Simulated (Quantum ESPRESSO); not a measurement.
# SnS2 (Berndtite-2T): functionals and potentials for phonons, part 4 of 6

How much do the vibrations of SnS2 (Berndtite-2T) move from one level of theory to another?

Quantum ESPRESSO 7.5; DFT LDA, scalar-relativistic, plane waves, PseudoDojo norm-conserving pseudopotentials.

So far, highest optical zone-centre mode (no LO-TO term) (cm⁻¹): step 6 (zone-centre analysis) 336; step 13 (PBEsol PseudoDojo norm-conserving, cell volume +7.6 %) 338.

The database entry behind the starting cell differs from later determinations by our own check (c about 0.5 % short), so it need not match the best structure at ambient conditions.

## (14) Check by a frozen phonon, PBEsol, PseudoDojo NC

Level of this step: DFT PBEsol, scalar-relativistic, plane waves, PseudoDojo norm-conserving pseudopotentials (Quantum ESPRESSO).

The atoms are moved along one mode, by 0.015 Å at most in any Cartesian component, and the restoring forces give its frequency without the response code: a check of the response kernel of this functional.

frozen.in

```
&CONTROL
  calculation = 'scf'
  prefix      = 'x'
  outdir      = './tmp'
  pseudo_dir  = './pseudo'
  tprnfor     = .true.
/
&SYSTEM
  ibrav       = 4
  celldm(1)   = 6.90764515
  celldm(3)   = 1.6561522
  nat         = 3
  ntyp        = 2
  ecutwfc     = 72.0
  occupations = 'fixed'
  nbnd        = 15
/
&ELECTRONS
  conv_thr         = 1.0d-11
  mixing_beta      = 0.7
  electron_maxstep = 100
/
ATOMIC_SPECIES
 Sn    118.7100  Sn.upf
 S      32.0600  S.upf
ATOMIC_POSITIONS crystal
 Sn     0.000000000   0.000000000   0.001338271
 S      0.333333333   0.666666667   0.241330990
 S      0.666666667   0.333333333   0.753713483
K_POINTS automatic
 9 9 4 0 0 0
```

Launch:

```
$ OMP_NUM_THREADS=1 mpirun -n 4 pw.x -nk 4 -in frozen.in > frozen.out
```

What it wrote:

```text
[banners, grids, parts of the stress and lines that vanish by symmetry left out]
[banner, memory and clock lines left out]
Program PWSCF v.7.5

     G-vector sticks info

     bravais-lattice index     =            4
     lattice parameter (alat)  =       6.9076  a.u.
     unit-cell volume          =     472.7385 (a.u.)^3
     number of atoms/cell      =            3
     number of atomic types    =            2
     number of electrons       =        26.00
     number of Kohn-Sham states=           15
     kinetic-energy cutoff     =      72.0000  Ry
     charge density cutoff     =     288.0000  Ry
     scf convergence threshold =      1.0E-11
     mixing beta               =       0.7000
     number of iterations used =            8  plain     mixing
     Exchange-correlation= PBESOL
                           (   1   4  10   8   0   0   0)

     celldm(1)=   6.907645  celldm(2)=   0.000000  celldm(3)=   1.656152
     celldm(4)=   0.000000  celldm(5)=   0.000000  celldm(6)=   0.000000

     crystal axes: (cart. coord. in units of alat)
               a(1) = (   1.000000   0.000000   0.000000 )
               a(2) = (  -0.500000   0.866025   0.000000 )
               a(3) = (   0.000000   0.000000   1.656152 )

     reciprocal axes: (cart. coord. in units 2 pi/alat)
               b(1) = (  1.000000  0.577350 -0.000000 )
               b(2) = (  0.000000  1.154701  0.000000 )
               b(3) = (  0.000000 -0.000000  0.603809 )

     PseudoPot. # 1 for Sn read from file:
     ./pseudo/Sn.upf
     Pseudo is Norm-conserving + core correction, Zval = 14.0
     Using radial grid of 1628 points,  6 beta functions with:
                l(1) =   0
                l(2) =   0
                l(3) =   1
                l(4) =   1
                l(5) =   2
                l(6) =   2

     PseudoPot. # 2 for S  read from file:
     ./pseudo/S.upf
     Pseudo is Norm-conserving + core correction, Zval =  6.0
     Using radial grid of 1146 points,  6 beta functions with:
                l(1) =   0
                l(2) =   0
                l(3) =   1
                l(4) =   1
                l(5) =   2
                l(6) =   2

     atomic species   valence    mass     pseudopotential
     Sn               14.00   118.71000     Sn( 1.00)
     S                 6.00    32.06000     S ( 1.00)

      6 Sym. Ops. (no inversion) found

   Cartesian axes

     site n.     atom                  positions (alat units)
         1        Sn     tau(   1) = (   0.0000000   0.0000000   0.0022164  )
         2        S      tau(   2) = (  -0.0000000   0.5773503   0.3996809  )
         3        S      tau(   3) = (   0.5000000   0.2886751   1.2482642  )

     number of k points=    43
                       cart. coord. in units 2pi/alat
        k(    1) = (   0.0000000   0.0000000   0.0000000), wk =   0.0061728
        k(    2) = (   0.0000000   0.0000000   0.1509523), wk =   0.0123457
        k(    3) = (   0.0000000   0.0000000  -0.3019046), wk =   0.0061728
        [... further k-points left out ...]

     Dense  grid:    39031 G-vectors     FFT dimensions: (  40,  40,  64)

     Initial potential from superposition of free atoms

     starting charge      25.9985, renormalised to      26.0000
     Starting wfcs are   17 randomized atomic wfcs

     per-process dynamical memory:    41.1 Mb

     Self-consistent Calculation

     iteration #  1     ecut=    72.00 Ry     beta= 0.70
     Davidson diagonalization with overlap
     ethr =  1.00E-02,  avg # of iterations =  3.8

     Threshold (ethr) on eigenvalues was too large:
     Diagonalizing with lowered threshold

     Davidson diagonalization with overlap
     ethr =  5.05E-04,  avg # of iterations =  1.8

     total energy              =    -201.36957713 Ry
     estimated scf accuracy    <       0.12343261 Ry

     iteration #  2     ecut=    72.00 Ry     beta= 0.70
     Davidson diagonalization with overlap
     ethr =  4.75E-04,  avg # of iterations =  3.0

     total energy              =    -201.39403819 Ry
     estimated scf accuracy    <       0.10581346 Ry

     iteration #  3     ecut=    72.00 Ry     beta= 0.70
     Davidson diagonalization with overlap
     ethr =  4.07E-04,  avg # of iterations =  2.1

     total energy              =    -201.41763164 Ry
     estimated scf accuracy    <       0.00345854 Ry

     iteration #  4     ecut=    72.00 Ry     beta= 0.70
     Davidson diagonalization with overlap
     ethr =  1.33E-05,  avg # of iterations =  3.7

     total energy              =    -201.41841696 Ry
     estimated scf accuracy    <       0.00027459 Ry

     iteration #  5     ecut=    72.00 Ry     beta= 0.70
     Davidson diagonalization with overlap
     ethr =  1.06E-06,  avg # of iterations =  5.0

     total energy              =    -201.41845526 Ry
     estimated scf accuracy    <       0.00020763 Ry

     iteration #  6     ecut=    72.00 Ry     beta= 0.70
     Davidson diagonalization with overlap
     ethr =  7.99E-07,  avg # of iterations =  2.3

     total energy              =    -201.41849580 Ry
     estimated scf accuracy    <       0.00000316 Ry

     iteration #  7     ecut=    72.00 Ry     beta= 0.70
     Davidson diagonalization with overlap
     ethr =  1.22E-08,  avg # of iterations =  3.8

     total energy              =    -201.41849713 Ry
     estimated scf accuracy    <       0.00000086 Ry

     iteration #  8     ecut=    72.00 Ry     beta= 0.70
     Davidson diagonalization with overlap
     ethr =  3.29E-09,  avg # of iterations =  2.0

     total energy              =    -201.41849723 Ry
     estimated scf accuracy    <       0.00000006 Ry

     iteration #  9     ecut=    72.00 Ry     beta= 0.70
     Davidson diagonalization with overlap
     ethr =  2.21E-10,  avg # of iterations =  4.0

     total energy              =    -201.41849725 Ry
     estimated scf accuracy    <       0.00000002 Ry

     iteration # 10     ecut=    72.00 Ry     beta= 0.70
     Davidson diagonalization with overlap
     ethr =  9.34E-11,  avg # of iterations =  2.0

     total energy              =    -201.41849726 Ry
     estimated scf accuracy    <          2.9E-09 Ry

     iteration # 11     ecut=    72.00 Ry     beta= 0.70
     Davidson diagonalization with overlap
     ethr =  1.12E-11,  avg # of iterations =  3.0

     total energy              =    -201.41849726 Ry
     estimated scf accuracy    <          1.4E-10 Ry

     iteration # 12     ecut=    72.00 Ry     beta= 0.70
     Davidson diagonalization with overlap
     ethr =  5.57E-13,  avg # of iterations =  3.3

     total energy              =    -201.41849726 Ry
     estimated scf accuracy    <          3.0E-11 Ry

     iteration # 13     ecut=    72.00 Ry     beta= 0.70
     Davidson diagonalization with overlap
     ethr =  1.14E-13,  avg # of iterations =  2.4

     End of self-consistent calculation

          k = 0.0000 0.0000 0.0000 (  4867 PWs)   bands (ev):

   -14.7177 -14.7177 -14.6724 -14.6463 -14.6463  -7.5816  -5.5694   0.5947
     5.5212   5.5212   5.8813   5.8813   6.0516   7.9863   9.7264

          k = 0.0000 0.0000 0.1510 (  4885 PWs)   bands (ev):

   -14.7177 -14.7177 -14.6724 -14.6463 -14.6463  -7.5226  -5.7069   0.9805
     5.1525   5.4920   5.4920   5.9289   5.9289   8.6272   9.7570

     [... levels at further k-points left out ...]

     highest occupied, lowest unoccupied level (ev):     6.0883    7.5149

!    total energy              =    -201.41849726 Ry
     estimated scf accuracy    <          6.9E-13 Ry

     The total energy is the sum of the following terms:
     one-electron contribution =     -90.80784856 Ry
     hartree contribution      =      59.35961708 Ry
     xc contribution           =     -56.28807400 Ry
     ewald contribution        =    -113.68219178 Ry

     convergence has been achieved in  13 iterations

     Forces acting on atoms (cartesian axes, Ry/au):

     atom    1 type  1   force =     0.00000000    0.00000000   -0.01576619
     atom    2 type  2   force =     0.00000000    0.00000000    0.00796242
     atom    3 type  2   force =     0.00000000    0.00000000    0.00780377

     Total force =     0.019310     Total SCF correction =     0.000002

     XML data file, charge density, pseudopotentials, collected wavefunctions
```

Wall time 16 s (4 MPI ranks of Arm Neoverse V2, shared host).

This step gave:

| Quantity | Value |
| --- | --- |
| gap on the k-mesh | 1.427 eV |
| frequency from the forces | 338.5 cm⁻¹ |
| frequency from linear response | 338.4 cm⁻¹ |

The forces give 338.5 cm⁻¹ against 338.4 cm⁻¹ from linear response after the sum rule.

## (15) A frozen mode, PBEsol, PseudoDojo NC

The atoms are moved along one mode, by 0.015 Å at most in any Cartesian component, and the restoring forces give its frequency without the response code: a check of the response kernel of this functional.

Changes to frozen.in since step 14:

```diff
@@ -26,5 +26,5 @@
 ATOMIC_POSITIONS crystal
- Sn     0.000000000   0.000000000   0.001338271
- S      0.333333333   0.666666667   0.241330990
- S      0.666666667   0.333333333   0.753713483
+ Sn     0.000000000   0.000000000   0.000000000
+ S      0.338327435   0.668447763   0.243808753
+ S      0.661672565   0.331552237   0.756191247
 K_POINTS automatic
```

What it wrote:

```text
[banners, grids, parts of the stress and lines that vanish by symmetry left out]
[banner, memory and clock lines left out]
Program PWSCF v.7.5

[...]
kinetic-energy cutoff     =      72.0000  Ry
     charge density cutoff     =     288.0000  Ry
     scf convergence threshold =      1.0E-11
[...]
Exchange-correlation= PBESOL
                           (   1   4  10   8   0   0   0)
[...]
2 Sym. Ops., with inversion, found
[...]
number of k points=   163
[...]
End of self-consistent calculation
[...]
highest occupied, lowest unoccupied level (ev):     6.0908    7.5107
!    total energy              =    -201.41875177 Ry
[...]
convergence has been achieved in  11 iterations
[...]
atom    1 type  1   force =     0.00000000    0.00000000    0.00000000
     atom    2 type  2   force =    -0.00277409   -0.00105078    0.00006265
     atom    3 type  2   force =     0.00277409    0.00105078   -0.00006265
     Total force =     0.004196     Total SCF correction =     0.000005

     XML data file, charge density, pseudopotentials, collected wavefunctions
```

Elapsed: 49 s, on 4 MPI ranks; 3.3 min of CPU time.

This step gave:

```yaml
gap_on_the_k_mesh: 1.420 eV
frequency_from_the_forces: 200.9 cm⁻¹
frequency_from_linear_response: 200.4 cm⁻¹
```

The forces give 200.9 cm⁻¹ against 200.4 cm⁻¹ from linear response after the sum rule.

## (16) Relaxation, PBE, PseudoDojo NC

The potential files change with the level, under the same file names as before.

This step: DFT PBE, scalar-relativistic, plane waves, PseudoDojo norm-conserving pseudopotentials (Quantum ESPRESSO 7.5).

relax.in

```
&CONTROL
  calculation   = 'vc-relax'
  prefix        = 'x'
  outdir        = './tmp'
  pseudo_dir    = './pseudo'
  tprnfor       = .true.
  tstress       = .true.
  forc_conv_thr = 2.0d-05
  etot_conv_thr = 1.0d-07
  nstep         = 40
/
&SYSTEM
  ibrav       = 4
  celldm(1)   = 6.86868179
  celldm(3)   = 1.5649356
  nat         = 3
  ntyp        = 2
  ecutwfc     = 86
  occupations = 'fixed'
  nbnd        = 15
/
&ELECTRONS
  conv_thr         = 1.0d-11
  mixing_beta      = 0.7
  electron_maxstep = 100
/
&IONS
/
&CELL
  press_conv_thr = 0.2
/
ATOMIC_SPECIES
 Sn    118.7100  Sn.upf
 S      32.0600  S.upf
ATOMIC_POSITIONS crystal
 Sn     0.000000000   0.000000000   0.000000000
 S      0.333333333   0.666666667   0.258067835
 S      0.666666667   0.333333333   0.741932165
K_POINTS automatic
 9 9 4 0 0 0
```

Launch:

```
$ OMP_NUM_THREADS=1 mpirun -n 4 pw.x -nk 4 -in relax.in > relax.out
```

What it wrote:

```text
[banners, grids, parts of the stress and lines that vanish by symmetry left out]
[banner, memory and clock lines left out]
Program PWSCF v.7.5

[...]
kinetic-energy cutoff     =      86.0000  Ry
     charge density cutoff     =     344.0000  Ry
     scf convergence threshold =      1.0E-11
[...]
energy convergence thresh.=      1.0E-07
     force convergence thresh. =      2.0E-05
     press convergence thresh. =      2.0E-01
     Exchange-correlation= PBE
                           (   1   4   3   4   0   0   0)
[...]
12 Sym. Ops., with inversion, found
[...]
number of k points=    43
[...]
End of self-consistent calculation
[...]
highest occupied, lowest unoccupied level (ev):     7.4548    8.6941
!    total energy              =    -201.70193394 Ry
[...]
convergence has been achieved in  13 iterations
[...]
charge density cutoff     =     344.0000  Ry
     scf convergence threshold =      2.5E-13
[...]
press convergence thresh. =      2.0E-01
     Exchange-correlation= PBE
                           (   1   4   3   4   0   0   0)
[...]
12 Sym. Ops., with inversion, found
[...]
number of k points=    43
[...]
End of self-consistent calculation
[...]
highest occupied, lowest unoccupied level (ev):     4.5905    6.1702
!    total energy              =    -201.71145813 Ry
[...]
convergence has been achieved in  14 iterations
[...]
atom    1 type  1   force =     0.00000000    0.00000000    0.00000000
     atom    2 type  2   force =    -0.00000000   -0.00000000   -0.00000449
     atom    3 type  2   force =     0.00000000    0.00000000    0.00000449
     Total force =     0.000006     Total SCF correction =     0.000000
[...]
total   stress  (Ry/bohr**3)                   (kbar)     P=        0.54
[...]
XML data file, charge density, pseudopotentials, collected wavefunctions
```

Run time: 4.5 min. Hardware: 4 MPI ranks.

Step by step:

| step | energy less that of the first step (eV) | largest force (eV/Å) | pressure (GPa) | volume (Å³) |
| --- | --- | --- | --- | --- |
| 1 | 0.0000 | 0.2277 | 5.37 | 65.08 |
| 2 | -0.0453 | 0.0790 | 2.65 | 66.88 |
| 3 | -0.0645 | 0.2841 | 0.48 | 68.78 |
| 4 | -0.0702 | 0.2973 | -0.08 | 69.59 |
| 5 | -0.0753 | 0.2694 | -0.33 | 70.19 |
| 6 | -0.0817 | 0.2084 | -0.44 | 70.88 |
| 7 | -0.0891 | 0.1083 | -0.42 | 71.75 |
| 8 | -0.0964 | 0.0395 | -0.20 | 72.96 |
| 9 | -0.1013 | 0.1250 | 0.04 | 73.81 |
| 10 | -0.1086 | 0.1858 | 0.32 | 74.86 |
| 11 | -0.1183 | 0.1963 | 0.58 | 76.23 |
| 12 | -0.1262 | 0.1068 | 0.56 | 77.84 |
| 13 | -0.1277 | 0.0250 | 0.26 | 78.49 |
| 14 | -0.1279 | 0.0030 | 0.07 | 78.81 |
| 15 | -0.1279 | 0.0050 | 0.00 | 79.01 |
| 16 | -0.1279 | 0.0013 | -0.01 | 79.08 |
| 17 | -0.1279 | 0.0001 | 0.00 | 79.09 |
| 18 | -0.1296 | 0.0001 | 0.05 | 79.09 |

| cell as run | before | after | change |
| --- | --- | --- | --- |
| a (Å) | 3.635 | 3.708 | +2.0 % |
| b (Å) | 3.635 | 3.708 | +2.0 % |
| c (Å) | 5.688 | 6.643 | +16.8 % |
| volume (Å³/atom) | 21.69 | 26.36 | +21.5 % |

The atoms that moved most (Å, as changes of fractional coordinates times the final cell):

| atom | dx | dy | dz | length |
| --- | --- | --- | --- | --- |
| S2 | 0.000 | 0.000 | -0.235 | 0.235 |
| S3 | 0.000 | 0.000 | 0.235 | 0.235 |

The relaxed structure:

```
CELL_PARAMETERS angstrom
3.70767 0.00000 0.00000
-1.85383 3.21093 0.00000
0.00000 0.00000 6.64306
ATOMIC_POSITIONS crystal
Sn 0.00000 0.00000 0.00000
S 0.33333 0.66667 0.22262
S 0.66667 0.33333 0.77738
```

This step gave:

| Item | Value |
| --- | --- |
| volume per atom | 26.36 Å³ |
| pressure | 0.05467 GPa |
| gap on the k-mesh | 1.580 eV |

The volume changes by +21.5 % from the cell with which this run began.

## (17) Self-consistent run for the response, PBE, PseudoDojo NC

scf.in

```
&CONTROL
  calculation = 'scf'
  prefix      = 'x'
  outdir      = './tmp'
  pseudo_dir  = './pseudo'
  tprnfor     = .true.
  tstress     = .true.
/
&SYSTEM
  ibrav       = 4
  celldm(1)   = 7.00647545
  celldm(3)   = 1.7917097
  nat         = 3
  ntyp        = 2
  ecutwfc     = 72.0
  occupations = 'fixed'
  nbnd        = 15
/
&ELECTRONS
  conv_thr         = 1.0d-12
  mixing_beta      = 0.7
  electron_maxstep = 100
/
ATOMIC_SPECIES
 Sn    118.7100  Sn.upf
 S      32.0600  S.upf
ATOMIC_POSITIONS crystal
 Sn     0.000000000   0.000000000   0.000000000
 S      0.333333333   0.666666667   0.222617976
 S      0.666666667   0.333333333   0.777382024
K_POINTS automatic
 9 9 4 0 0 0
```

Launch:

```
$ OMP_NUM_THREADS=1 mpirun -n 4 pw.x -nk 4 -in scf.in > scf.out
```

What it wrote:

```text
[banners, grids, parts of the stress and lines that vanish by symmetry left out]
[banner, memory and clock lines left out]
Program PWSCF v.7.5

[...]
kinetic-energy cutoff     =      72.0000  Ry
     charge density cutoff     =     288.0000  Ry
     scf convergence threshold =      1.0E-12
[...]
Exchange-correlation= PBE
                           (   1   4   3   4   0   0   0)
[...]
12 Sym. Ops., with inversion, found
[...]
number of k points=    43
[...]
End of self-consistent calculation
[...]
highest occupied, lowest unoccupied level (ev):     4.5905    6.1702
!    total energy              =    -201.71142331 Ry
[...]
convergence has been achieved in  13 iterations
[...]
atom    1 type  1   force =     0.00000000   -0.00000000    0.00000000
     atom    2 type  2   force =     0.00000000    0.00000000   -0.00000509
     atom    3 type  2   force =    -0.00000000   -0.00000000    0.00000509
     Total force =     0.000007     Total SCF correction =     0.000002
[...]
total   stress  (Ry/bohr**3)                   (kbar)     P=        0.50
[...]
XML data file, charge density, pseudopotentials, collected wavefunctions
```

It took 19 s on 4 MPI ranks.

Numbers from this step:

```
pressure : 0.04967 GPa
```

## (18) Linear response at Γ, PBE, PseudoDojo NC

It starts from a fresh copy of the ground state of step 17.

ph.in

```
phonons
&INPUTPH
  prefix = 'x'
  outdir = './tmp'
  fildyn = 'g.dyn'
  tr2_ph = 1.0d-18
  epsil  = .true.
/
0.000000000000 0.000000000000 0.000000000000
```

Launch:

```
$ OMP_NUM_THREADS=1 mpirun -n 4 ph.x -nk 4 -in ph.in > ph.out
```

What it wrote:

```text
[banners, grids, parts of the stress and lines that vanish by symmetry left out]
[banner, memory and clock lines left out]
Program PHONON v.7.5

[...]
Exchange-correlation= PBE
                           (   1   4   3   4   0   0   0)
[...]
kinetic-energy cut-off    =      72.0000  Ry
     charge density cut-off    =     288.0000  Ry
     convergence threshold     =      1.0E-18
[...]
Exchange-correlation= PBE
                           (   1   4   3   4   0   0   0)
[...]
q = (   0.0000000   0.0000000   0.0000000 )
     13 Sym.Ops. (with q -> -q+G )
     G cutoff =  358.1228  (  43993 G-vectors)     FFT grid: ( 40, 40, 72)
     number of k points=    43
[...]
Mode symmetry, D_3d (-3m)  point group:
[...]
Dielectric constant
[...]
End of electric fields calculation
          Dielectric constant in cartesian axis
          (       7.599133013      -0.000000000       0.000000000 )
[...]
atom    2  S     Mean Z*:       -1.85528
[...]
atom    3  S     Mean Z*:       -1.85528
[...]
q = (    0.000000000   0.000000000   0.000000000 )
[...]
freq (    1) =      -0.059074 [THz] =      -1.970497 [cm-1]
     freq (    2) =      -0.059074 [THz] =      -1.970497 [cm-1]
     freq (    3) =      -0.054642 [THz] =      -1.822653 [cm-1]
     freq (    4) =       5.669128 [THz] =     189.101761 [cm-1]
     freq (    5) =       5.669128 [THz] =     189.101761 [cm-1]
     freq (    6) =       5.805797 [THz] =     193.660553 [cm-1]
     freq (    7) =       5.805797 [THz] =     193.660553 [cm-1]
     freq (    8) =       8.839964 [THz] =     294.869457 [cm-1]
     freq (    9) =       9.968092 [THz] =     332.499745 [cm-1]
[...]
Mode symmetry, D_3d (-3m)  point group:
     freq (   1-   2) =         -2.0  [cm-1]   --> E_u  L_3'       I
     freq (   3-   3) =         -1.8  [cm-1]   --> A_2u L_2'       I
     freq (   4-   5) =        189.1  [cm-1]   --> E_g  L_3        R
     freq (   6-   7) =        193.7  [cm-1]   --> E_u  L_3'       I
     freq (   8-   8) =        294.9  [cm-1]   --> A_1g L_1        R
     freq (   9-   9) =        332.5  [cm-1]   --> A_2u L_2'       I
```

It took 8.9 min on 4 MPI ranks; 36 min of CPU time.

Numbers from this step:

```yaml
miss_of_the_charge_sum_rule: 0.01468 e
largest_acoustic_frequency_at_the_zone_centre_before_the_sum_rule: -1.97 cm⁻¹
highest_optical_zone_centre_mode_no_lo_to_term: 332.5 cm⁻¹
lowest_optical_zone_centre_mode: 189.1 cm⁻¹
mean_high_frequency_dielectric_constant: 6.336
largest_born_charge_in_size_third_of_the_trace: 3.707 e
```

Born charge (rows field, columns displacement), before the sum rule (e), principal values of the symmetric part by kind of site:

| atom | atoms with these values | low | middle | high | mean |
| --- | --- | --- | --- | --- | --- |
| Sn1 | 1 | 1.26 | 4.93 | 4.93 | 3.71 |
| S2 | 2 | -2.47 | -2.47 | -0.63 | -1.86 |

In full for S2:

```
-2.47  0.00  0.00
 0.00 -2.47  0.00
 0.00  0.00 -0.63
```

The acoustic modes at Γ come out as far as 2.0 cm⁻¹ from zero, where they should vanish, a small numerical error; the Born charges miss their sum rule by 0.015 e, which is good.

[end of part 4 of 6]

[Host names and launcher messages were left out of these logs when they were recorded.]

[Logs are printed without paths, hosts, clocks, repeated set-up lines and the standing remarks that a program may print on its own settings, such as how far it seeks lower states.]

[Hosts, paths, dates, database ids (printed as entryN), source tags and the programs' standing remarks are cut or masked in the printed files.]
